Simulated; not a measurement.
Entries from a set of simulations; values are calculated unless marked as measured.

**LaP (Fm-3m): the cell at rest**

The structure is cubic, space group Fm-3m (No. 225). The conventional cell has a = 5.979 Å, b = 5.979 Å, c = 5.979 Å, α = 90.00°, β = 90.00°, γ = 90.00°. La has 6 P at 2.99 Å nearest. Nearest to P lie 6 La at 2.99 Å. Farther neighbours are not listed.

```xyz
2
Lattice="0.0000 2.9894 2.9894 2.9894 0.0000 2.9894 2.9894 2.9894 0.0000" Properties=species:S:1:pos:R:3 pbc="T T T"
La    0.0000    0.0000    0.0000
P     2.9894    2.9894    2.9894
```

| Quantity | Value |
| --- | --- |
| method | DFT PBEsol, scalar-relativistic, plane waves, PAW |
| program | unnamed code |
| settings of one run | cutoff 420 eV, 12×12×12 k-mesh, Methfessel-Paxton occupations, smearing width 0.15 eV |
| cost | 3 runs, 2.8 s in all on 4 threads of AMD EPYC 9R45, shared host (the runs of this entry) |
| notes | Spin-orbit coupling is left out, which can matter for the heavy elements here. |
| space group after relaxation (within 0.01 Å) | Fm-3m |
| lattice constant a | 5.979 Å |
| lattice constant b | 5.979 Å |
| lattice constant c | 5.979 Å |
| volume per atom | 26.7 Å³ |

The forces vanish by symmetry and the pressure is 0.000 GPa, within the tolerances set. The cell now holds 26.71 Å³/atom. The relaxation keeps the symmetry of its start, so it says nothing on stability against lower symmetry.

[Logs are printed without paths, hosts, clocks, repeated set-up lines and the standing remarks that a program may print on its own settings, such as how far it seeks lower states.]

[Hosts, paths, dates, database ids (printed as entryN), source tags and the programs' standing remarks are cut or masked in the printed files.]
